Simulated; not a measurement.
## Collinear magnetic orders of Ni3Sn2S2

Aim: find out whether Ni3Sn2S2 carries moments, and which collinear order costs least.

Calculated with an electronic-structure code; PBE; plane-wave spin-polarised DFT, collinear, default PAW files, self-consistent single point.

## 1. Starting point

Symmetry: R-3m, No. 166, trigonal system. Conventional cell: a = 5.459 Å, b = 5.459 Å, c = 13.169 Å, α = 90.00°, β = 90.00°, γ = 120.00°. Nearest to Ni lie 2 S at 2.22 Å. Sn has 6 Ni at 2.70 Å and 6 S at 3.22 Å nearest. Nearest to Sn lie 6 Ni at 2.73 Å and 2 S at 2.83 Å. S has 3 Ni at 2.22 Å and 4 Sn at 2.83 to 3.22 Å nearest. Farther neighbours and most contacts between anions are not listed.

Structure file:

```cif
data_structure
_symmetry_space_group_name_H-M 'P 1'
_symmetry_Int_Tables_number 1
_cell_length_a 5.4040
_cell_length_b 5.4040
_cell_length_c 5.4040
_cell_angle_alpha 60.680
_cell_angle_beta 60.680
_cell_angle_gamma 60.680
_cell_volume 113.30
loop_
_atom_site_label
_atom_site_type_symbol
_atom_site_fract_x
_atom_site_fract_y
_atom_site_fract_z
_atom_site_occupancy
Ni1 Ni 0.00000 0.50000 0.50000 1
Ni2 Ni 0.50000 0.00000 0.50000 1
Ni3 Ni 0.50000 0.50000 0.00000 1
Sn4 Sn 0.50000 0.50000 0.50000 1
Sn5 Sn 0.00000 0.00000 0.00000 1
S6 S 0.21500 0.21500 0.21500 1
S7 S 0.78500 0.78500 0.78500 1
```

## 2. Start 1: ferro +++

The first start has every moment pointing the same way.

input.yaml

```yaml
crystal:
  lattice:
    - [2.72972395, 1.5760068573, 4.3895359142]
    - [-2.72972395, 1.5760068573, 4.3895359142]
    - [0.0, -3.1520137147, 4.3895359142]
  atoms:
    - { symbol: Ni, position: [0.0, 0.5, 0.5], spin: 1.0 }
    - { symbol: Ni, position: [0.5, 0.0, 0.5], spin: 1.0 }
    - { symbol: Ni, position: [0.5, 0.5, 0.0], spin: 1.0 }
    - { symbol: Sn, position: [0.5, 0.5, 0.5] }
    - { symbol: Sn, position: [0.0, 0.0, 0.0] }
    - { symbol: S, position: [0.215, 0.215, 0.215] }
    - { symbol: S, position: [0.785, 0.785, 0.785] }
magnetization:
  spin_polarized: true
kpoints:
  mp_grid: { grid: [8, 8, 8] }
hamiltonian:
  xc: pbe
scf:
  occupations: { method: fermi_dirac, width: 0.1 }
  lower_state_search: "off"
checkpoint:
  write: ground.run
  compress: false
  write_wavefunctions: false
  write_every: 100000
```

Launch:

```bash
> dft run input.yaml --threads 4 --pin off --max-ram 8192MiB --backend cpu --events-out ev --progress --plain --runs-dir out
```

Numbers of over 12 decimals in the logs are rounded to 6 here.

The program printed:

```text
Engine: dft, aarch64-unknown-linux-gnu
Pseudopotentials: kind: paw
Pseudopotential: Ni, paw, valence charge 18, recommended cutoff 420 eV (normal), Ni.paw
Pseudopotential: Sn, paw, valence charge 14, recommended cutoff 420 eV (normal), Sn.paw
Pseudopotential: S, paw, valence charge 6, recommended cutoff 420 eV (normal), S.paw
Functional definition: PBE
  parameter kappa = 0.804
  parameter beta = 0.066725
  exchange = pbe_x(kappa = kappa, mu = beta*pi^2/3)
  correlation = pbe_c(beta = beta)
Crystal: 7 atoms, lattice volume = 113.304 Å³
Basis set: ecut = 420 eV, 2193 PW (Γ)
Bands: 59, of which v1, the nominal top of the filled ones, is band 47 counted from 1 (46 counted from 0)
Symmetry: 12 space group operations
Space group: R-3m (ITA 166), of the structure as read, at distance tolerance 4.8e-5 Å
Magnetic group: BNS 166.97 (UNI 1327), of the structure as read, at distance tolerance 4.8e-5 Å
k-points: 65 of 512
Non-local potential: Ni, projectors of the file, l = 0: 3, l = 1: 2, l = 2: 3, l = 3: 1
Non-local potential: Sn, projectors of the file, l = 0: 2, l = 1: 2, l = 2: 2, l = 3: 2
Non-local potential: S, projectors of the file, l = 0: 2, l = 1: 2, l = 2: 2
PAW form: soft (Blöchl's): semilocal exchange-correlation on the pseudo side does not see the compensation charge
PAW one-centre angular grid: Ni, 590 points (default); XC on 64 Gauss nodes
PAW one-centre angular grid: Sn, 590 points (default); XC on 64 Gauss nodes
PAW one-centre angular grid: S, 110 points (default); XC on 64 Gauss nodes
Initial density: superposition of atomic densities (chi_scale 0.1, normalization cell, long waves kept (reshape's long-wave potential 0.01 eV rms))
Starting moments: Σ|m| = 3 μB on 3 of 7 sites
Initial wavefunctions: pseudopotential atomic-orbital guess
Functional: x = pbe(κ = 0.804, μ = 0.219515), c = pbe(β = 0.066725)
SCF iter   1: F=—  HF=-31383.097395 eV  |F-HF|=—  |Δ(HF+E_count)|=         —  Δρ=1.81e-1 (↑5.73e-2 ↓1.81e-1)  dr2=6.03e1  dr2_m=4.27e0  M=0.302 μB ∫|m|=0.441 μB  β_m=0.30  ethr=3.10e-3  ⟨swp⟩=7.3  Hψ=30687  notcnv=0  defer=97
preconditioner: auto → Kerker (q_TF=auto, 2.645 Å⁻¹)  [metal: Δε(μ)=0.024 eV  Ē_g=14.062 eV  σ=0.100 eV  W_gap=0.06  n_scr=26 (ndim 8)  ℏωp=29.2 eV  f_vac=0.000  D(μ)=2.30/eV (n_scr^D=14)]
spin=Collinear: Kerker preconditioning applied to the charge; magnetization (m = ρ↑ − ρ↓) channel mixes plain (no charge-response kernel on spin).
SCF iter   2: F=—  HF=-31376.284604 eV  |F-HF|=—  |Δ(HF+E_count)|=    6.81e0  Δρ=5.58e-2 (↑5.58e-2 ↓3.39e-2)  dr2=4.06e0  dr2_m=1.32e0  M=0.593 μB ∫|m|=0.805 μB  β_m=0.30  ethr=3.10e-3  ⟨swp⟩=3.5  Hψ=17638  notcnv=0  defer=514
SCF iter   3: F=—  HF=-31375.378731 eV  |F-HF|=—  |Δ(HF+E_count)|=   9.06e-1  Δρ=4.60e-2 (↑2.33e-2 ↓4.60e-2)  dr2=4.78e0  dr2_m=9.40e-1  M=0.430 μB ∫|m|=0.616 μB  β_m=0.30  ethr=3.10e-3  ⟨swp⟩=2.2  Hψ=12074  notcnv=0  defer=470
SCF iter   4: F=—  HF=-31374.708640 eV  |F-HF|=—  |Δ(HF+E_count)|=   6.70e-1  Δρ=5.22e-2 (↑5.22e-2 ↓2.61e-2)  dr2=5.36e0  dr2_m=2.02e-1  M=0.680 μB ∫|m|=0.884 μB  β_m=0.30  ethr=3.10e-3  ⟨swp⟩=3.1  Hψ=13029  notcnv=0  defer=475
SCF iter   5: F=—  HF=-31374.337478 eV  |F-HF|=—  |Δ(HF+E_count)|=   3.71e-1  Δρ=1.91e-2 (↑1.55e-2 ↓1.91e-2)  dr2=1.56e-1  dr2_m=2.96e-1  M=0.445 μB ∫|m|=0.624 μB  β_m=0.30  ethr=3.10e-3  ⟨swp⟩=2.7  Hψ=10072  notcnv=0  defer=339
SCF iter   6: F=—  HF=-31374.355719 eV  |F-HF|=—  |Δ(HF+E_count)|=   1.82e-2  Δρ=2.28e-2 (↑2.28e-2 ↓3.40e-3)  dr2=6.08e-1  dr2_m=1.38e-1  M=0.467 μB ∫|m|=0.632 μB  β_m=0.30  ethr=1.66e-4  ⟨swp⟩=2.3  Hψ=11593  notcnv=0  defer=341
SCF iter   7: F=—  HF=-31374.295476 eV  |F-HF|=—  |Δ(HF+E_count)|=   6.02e-2  Δρ=1.29e-2 (↑9.77e-3 ↓1.29e-2)  dr2=1.02e-2  dr2_m=1.31e-1  M=0.368 μB ∫|m|=0.515 μB  β_m=0.30  ethr=1.66e-4  ⟨swp⟩=2.0  Hψ=11149  notcnv=0  defer=391
SCF iter   8: F=—  HF=-31374.321812 eV  |F-HF|=—  |Δ(HF+E_count)|=   2.63e-2  Δρ=1.02e-2 (↑1.02e-2 ↓8.38e-3)  dr2=8.05e-3  dr2_m=8.93e-2  M=0.329 μB ∫|m|=0.462 μB  β_m=0.30  ethr=1.08e-5  ⟨swp⟩=2.3  Hψ=13920  notcnv=0  defer=391
Mixer restart at iter 8: flushing history
spin-set hold released at iteration 8 (site moments contracting): the magnetisation degrees of freedom join the quasi-Newton model from the next iteration; the mixer history was flushed
SCF iter   9: F=—  HF=-31374.327356 eV  |F-HF|=—  |Δ(HF+E_count)|=   5.54e-3  Δρ=1.02e-2 (↑6.05e-3 ↓1.02e-2)  dr2=1.14e-2  dr2_m=6.78e-2  M=0.282 μB ∫|m|=0.401 μB  β_m=0.65  ethr=8.57e-6  ⟨swp⟩=2.2  Hψ=11338  notcnv=0  defer=391
[...]
SCF iter  11: F=—  HF=-31374.342143 eV  |F-HF|=—  |Δ(HF+E_count)|=   4.36e-3  Δρ=3.25e-3 (↑3.25e-3 ↓1.37e-3)  dr2=2.99e-3  dr2_m=5.45e-3  M=0.107 μB ∫|m|=0.155 μB  β_m=0.91  ethr=8.57e-6  ⟨swp⟩=1.5  Hψ=9401  notcnv=0  defer=391
SCF iter  12: F=—  HF=-31374.344201 eV  |F-HF|=—  |Δ(HF+E_count)|=   2.06e-3  Δρ=1.25e-3 (↑1.25e-3 ↓9.22e-4)  dr2=3.78e-3  dr2_m=3.61e-5  M=0.012 μB ∫|m|=0.017 μB  β_m=0.83  ethr=3.18e-6  ⟨swp⟩=2.0  Hψ=9844  notcnv=0  defer=391
SCF iter  13: F=—  HF=-31374.343782 eV  |F-HF|=—  |Δ(HF+E_count)|=   4.19e-4  Δρ=2.18e-4 (↑2.18e-4 ↓1.57e-4)  dr2=1.10e-4  dr2_m=2.57e-6  M=0.001 μB ∫|m|=0.002 μB  β_m=0.92  ethr=3.18e-6  ⟨swp⟩=2.0  Hψ=9228  notcnv=0  defer=390
SCF iter  14: F=—  HF=-31374.343777 eV  |F-HF|=—  |Δ(HF+E_count)|=   4.88e-6  Δρ=1.24e-4 (↑6.80e-5 ↓1.24e-4)  dr2=3.06e-5  dr2_m=1.49e-6  M=0.002 μB ∫|m|=0.004 μB  β_m=0.96  ethr=1.17e-7  ⟨swp⟩=1.2  Hψ=7797  notcnv=0  defer=387
SCF iter  15: F=—  HF=-31374.343776 eV  |F-HF|=—  |Δ(HF+E_count)|=   5.73e-7  Δρ=9.53e-6 (↑8.45e-6 ↓9.53e-6)  dr2=2.35e-7  dr2_m=4.00e-9  M=0.000 μB ∫|m|=0.000 μB  β_m=0.88  ethr=3.25e-8  ⟨swp⟩=1.5  Hψ=8115  notcnv=0  defer=387
iter 16 did not close the SCF: its close was put off for a magnetic moment that had not settled (scf_convergence_deferred on its scf_iter line)
SCF iter  16: F=-31374.343776 eV  HF=-31374.343776 eV  |F-HF|=3.16e-9  |Δ(HF+E_count)|=   1.45e-8  Δρ=2.01e-6 (↑2.01e-6 ↓1.47e-6)  dr2=6.69e-9  dr2_m=1.97e-9  M=-0.000 μB ∫|m|=0.000 μB  β_m=0.94  ethr=1.06e-10  ⟨swp⟩=3.0  Hψ=20165  notcnv=0
iter 17 did not close the SCF: its close was put off for a magnetic moment that had not settled (scf_convergence_deferred on its scf_iter line)
SCF iter  17: F=-31374.343776 eV  HF=-31374.343776 eV  |F-HF|=3.46e-10  |Δ(HF+E_count)|=  6.04e-10  Δρ=7.65e-7 (↑7.65e-7 ↓2.78e-7)  dr2=5.66e-10  dr2_m=1.93e-10  M=0.000 μB ∫|m|=0.000 μB  β_m=0.97  ethr=7.11e-12  ⟨swp⟩=1.5  Hψ=20375  notcnv=0
SCF iter  18: F=-31374.343776 eV  HF=-31374.343776 eV  |F-HF|=2.18e-11  |Δ(HF+E_count)|=  7.28e-12  Δρ=1.20e-7 (↑1.20e-7 ↓8.02e-8)  dr2=4.75e-11  dr2_m=2.70e-12  M=-0.000 μB ∫|m|=0.000 μB  ethr=1.00e-12  ⟨swp⟩=1.6  Hψ=18133  notcnv=0
WARN: the starting moments were not kept: the SCF closed with an absolute magnetisation of 1.9e-6 μB, where they sum to 3 μB in size (3 sites). That is at most 0.1 of that sum. Measured as dr2_m measures the in/out step, that magnetisation stands 6.4e-13 eV from none, at or under the dr2_threshold of 1.0e-7 eV: it is no larger than a step whose dr2_m would equal this threshold. The system may hold no moment; this SCF [...]
SCF 1 converged in 18 iterations: F = -31374.343776 eV  dr2 = 4.75e-11
  greatest PAW one-centre occupation: 1.001 electrons in one spin orbital (limit 2), on the Ni atom at site 2 (counted from 0), in its partial waves of l = 1
SCF converged after 18 iterations
Magnetization: -0.0000 μB (47.0000 up, 47.0000 down)
Absolute magnetization: 0.0000 μB (∫|ρ↑−ρ↓|, with the PAW one-centre terms)
Spin contamination: 0.0000 ħ² per cell (⟨S²⟩ above its minimum at these occupations)
Per-site moments (μB) at R_I (Å): [(1.9646357764816807e-7, 0.914230), (1.964635774191442e-7, 0.914230), (1.964635777227314e-7, 0.914230), (-6.459711634793692e-8, 1.114575), (2.2209599478330198e-9, 1.126011), (-1.5406921530218121e-7, 0.914230), (-1.5406921529426776e-7, 0.914230)]
Free energy (F): -31374.343776 eV
Harris-Foulkes:  -31374.343776 eV  (|F-HF|=2.18e-11)
Internal energy: -31374.219455 eV  (E = F + TS)
E sigma→0 (E₀):  -31374.281616 eV
Entropy (-TS):   -0.124321 eV (-17.760 meV/atom)
Fermi energy:    13.309883 eV
--- Per-component energies (eV) ---
  E_band       = -1151.308368
  E_kinetic    = 1443.823942
  E_local      = -15906.848717  (includes V_loc(G=0)·N_el)
  E_nonlocal   = 1913.063287
  E_hartree    = 7208.521519
  E_xc         = -1215.237843
  E_vxc        = -697.287117  (∫ρ·V_xc dr)
  E_paw        = -14376.110178  (= ΣΔE_a)
  E_vpaw       = -2321.105213  (= ΣTr[D̂ρ^β])
  E_aug_tail   = 0.001623  (compensation charges beyond the density's cutoff)
  E_ewald      = -10441.433089
  E_smearing   = -0.124321  (= −TS)
  E_closure    = 0.000000  (closes the sum)
  Σ components = -31374.343776   (vs F -31374.343776, Δ=0.00e0)
```

Run time: 24 s. Hardware: 4 threads of Arm Neoverse V1, shared host; peak memory 0.88 GiB; 90 s of CPU time.

The column dr2 measures how far the density is from self-consistency, as an energy; F and HF (Harris–Foulkes) agree once it is small.

The site moment vanishes on all atoms.

The run ends non-magnetic by the rule used here (no moment over 0.15 μB; the largest is 0.000).

## 3. Order 2, typed as antiferro q=(1/2,1/2,1/2) +−+−−+

Wavevectors q are in fractions of the reciprocal vectors of the first cell as typed.

Now an order with opposed moments, at the same cutoff and smearing.

This order needs a doubled cell of 14 atoms.

input.yaml

```yaml
crystal:
  lattice:
    - [5.4594479, 3.1520137146, 8.7790718284]
    - [0.0, 3.1520137146, 8.7790718284]
    - [2.72972395, -1.5760068574, 8.7790718284]
  atoms:
    - { symbol: Ni, position: [0.5, 0.5, 0.5], spin: 1.0 }
    - { symbol: Ni, position: [0.0, 0.5, 0.5], spin: -1.0 }
    - { symbol: Ni, position: [0.0, 0.0, 0.5], spin: 1.0 }
    - { symbol: Ni, position: [0.5, 0.0, 0.5], spin: -1.0 }
    - { symbol: Ni, position: [0.0, 0.5, 0.0], spin: -1.0 }
    - { symbol: Ni, position: [0.5, 0.5, 0.0], spin: 1.0 }
    - { symbol: Sn, position: [0.75, 0.5, 0.5] }
    - { symbol: Sn, position: [0.25, 0.5, 0.5] }
    - { symbol: Sn, position: [0.0, 0.0, 0.0] }
    - { symbol: Sn, position: [0.5, 0.0, 0.0] }
    - { symbol: S, position: [0.8925, 0.215, 0.215] }
    - { symbol: S, position: [0.3925, 0.215, 0.215] }
    - { symbol: S, position: [0.6075, 0.785, 0.785] }
    - { symbol: S, position: [0.1075, 0.785, 0.785] }
magnetization:
  spin_polarized: true
kpoints:
  mp_grid: { grid: [4, 8, 8] }
hamiltonian:
  xc: pbe
scf:
  occupations: { method: fermi_dirac, width: 0.1 }
  lower_state_search: "off"
checkpoint:
  write: ground.run
  compress: false
  write_wavefunctions: false
  write_every: 100000
output:
  write_density: true
  write_potential: true
  elf: true
  volumetric_format: npy
```

The program printed:

```text
basis.fft_grid_basis auto: the FFT boxes are laid along the combinations [[1, -1, 0], [0, 1, 0], [0, -1, 1]] of the cell's own vectors, 5.459, 9.328 and 5.459 Å long. The dense box has 40×64×40 points. Along the cell's own vectors, as sized, it would have 75×64×64, 3.00 times as many. basis.fft_grid_basis: typed keeps the cell's own vectors: state it where this run's energies or levels are differenced outside the eng [...]
[...]
Crystal: 14 atoms, lattice volume = 226.609 Å³
Basis set: ecut = 420 eV, 4403 PW (Γ), FFT grids on a1−a2, a2, −a2+a3
Bands: 117, of which v1, the nominal top of the filled ones, is band 94 counted from 1 (93 counted from 0)
Symmetry: 4 space group operations
[...]
k-points: 78 of 256
[...]
Starting moments: Σ|m| = 6 μB on 6 of 14 sites
Starting magnetic order: antiferromagnet; a translation exchanges its spin sublattices: spin-degenerate at every k-point
[...]
SCF iter   1: F=—  HF=-62766.206384 eV  |F-HF|=—  |Δ(HF+E_count)|=         —  Δρ=1.34e-1 (↑1.34e-1 ↓1.34e-1)  dr2=1.21e2  dr2_m=8.52e0  M=0.000 μB ∫|m|=0.827 μB  β_m=0.30  ethr=3.10e-3  ⟨swp⟩=5.2  Hψ=33058  notcnv=0  defer=402
[...]
SCF iter  18: F=-62748.687541 eV  HF=-62748.687541 eV  |F-HF|=1.53e-8  |Δ(HF+E_count)|=  5.75e-10  Δρ=1.44e-6 (↑1.44e-6 ↓1.44e-6)  dr2=1.53e-8  dr2_m=3.36e-11  M=0.000 μB ∫|m|=0.000 μB  ethr=3.68e-12  ⟨swp⟩=2.0  Hψ=23670  notcnv=0
[...]
SCF 1 converged in 18 iterations: F = -62748.687541 eV  dr2 = 1.53e-8
[...]
SCF converged after 18 iterations
Magnetization: 0.0000 μB (94.0000 up, 94.0000 down)
Absolute magnetization: 0.0000 μB (∫|ρ↑−ρ↓|, with the PAW one-centre terms)
[...]
Per-site moments (μB) at R_I (Å): [(6.929296469582354e-7, 0.914230), (-6.929296469582355e-7, 0.914230), (6.929296468534865e-7, 0.914230), (-6.929296468534872e-7, 0.914230), (2.4179596435917806e-6, 0.914230), (-2.417959643591781e-6, 0.914230), (3.072635337645451e-17, 1.114575), (-3.0725987396768205e-17, 1.114575), (2.4001505078965692e-8, 1.126011), (-2.4001505078965692e-8, 1.126011), (6.960136981619422e-8, 0.914230), (-6.960136981619411e-8, 0.914230), (-6.960136981935573e-8, 0.914230), (6.960136981935528e-8, 0.914230)]
Free energy (F): -62748.687541 eV
[...]
Internal energy: -62748.438900 eV  (E = F + TS)
E sigma→0 (E₀):  -62748.563220 eV
Entropy (-TS):   -0.248641 eV (-17.760 meV/atom)
Fermi energy:    13.309877 eV
[...]
--- Band table (eV; the first three rows and the last of 156) ---
  k-point 0 ↑: bands = [... 90 lower, 12.8517, 12.8944, 12.8944, 12.9008, 12.9008, 13.0522, 13.0522, 13.3919, ... 19 higher]
  k-point 1 ↑: bands = [... 90 lower, 12.6373, 12.8198, 12.8735, 12.9668, 13.0887, 13.3019, 13.5108, 13.5207, ... 19 higher]
  k-point 2 ↑: bands = [... 90 lower, 12.7554, 12.8163, 12.8437, 13.2129, 13.2150, 13.6989, 14.2659, 14.3922, ... 19 higher]
  k-point 77 ↓: bands = [... 90 lower, 12.5761, 12.5761, 13.2235, 13.2235, 13.2235, 13.2235, 13.3220, 13.3220, ... 19 higher]
```

Wall time 78 s (4 threads); peak memory 2.5 GiB; 5.2 min of CPU time.

The site moment vanishes on all atoms.

The run ends non-magnetic by the rule used here (no moment over 0.15 μB; the largest is 0.000).

## 4. Results

| Quantity | Value |
| --- | --- |
| lowest state found | non-magnetic |
| starts that kept a moment | 0 of 2 |

None of the 2 starts keeps a moment, so these runs find no magnetism at this level; orders in larger cells may still exist. The runs' energies spread over under 0.001 meV an atom.

To bear in mind: Only free energies at a smearing of 0.1 eV are compared; with states at the Fermi level the differences shift at zero width. Only 1 distinct end states were reached, which is no proof of the ground state: further patterns and wavevectors are not in the ranking. The cell is a database entry; whether it is the phase that this substance takes at low temperature was not checked, so the results belong to this structure alone. The program's own search for lower states was off in the run that this rests on. This state has no gap, for one spin at least. Whether the real crystal is a metal was not checked: correlation or a distortion that this level or cell lacks can open a gap in such compounds.

[Logs and program files are shortened in this print: banners, set-up blocks, solver, clock and traceback lines can be left out without a mark of their own.]

[Logs are printed without paths, hosts, clocks, repeated set-up lines and the standing remarks that a program may print on its own settings, such as how far it seeks lower states.]

[Hosts, paths, dates, database ids (printed as entryN), source tags and the programs' standing remarks are cut or masked in the printed files.]

[Where a cell is said to come from a database of computed structures, the database is the Materials Project.]
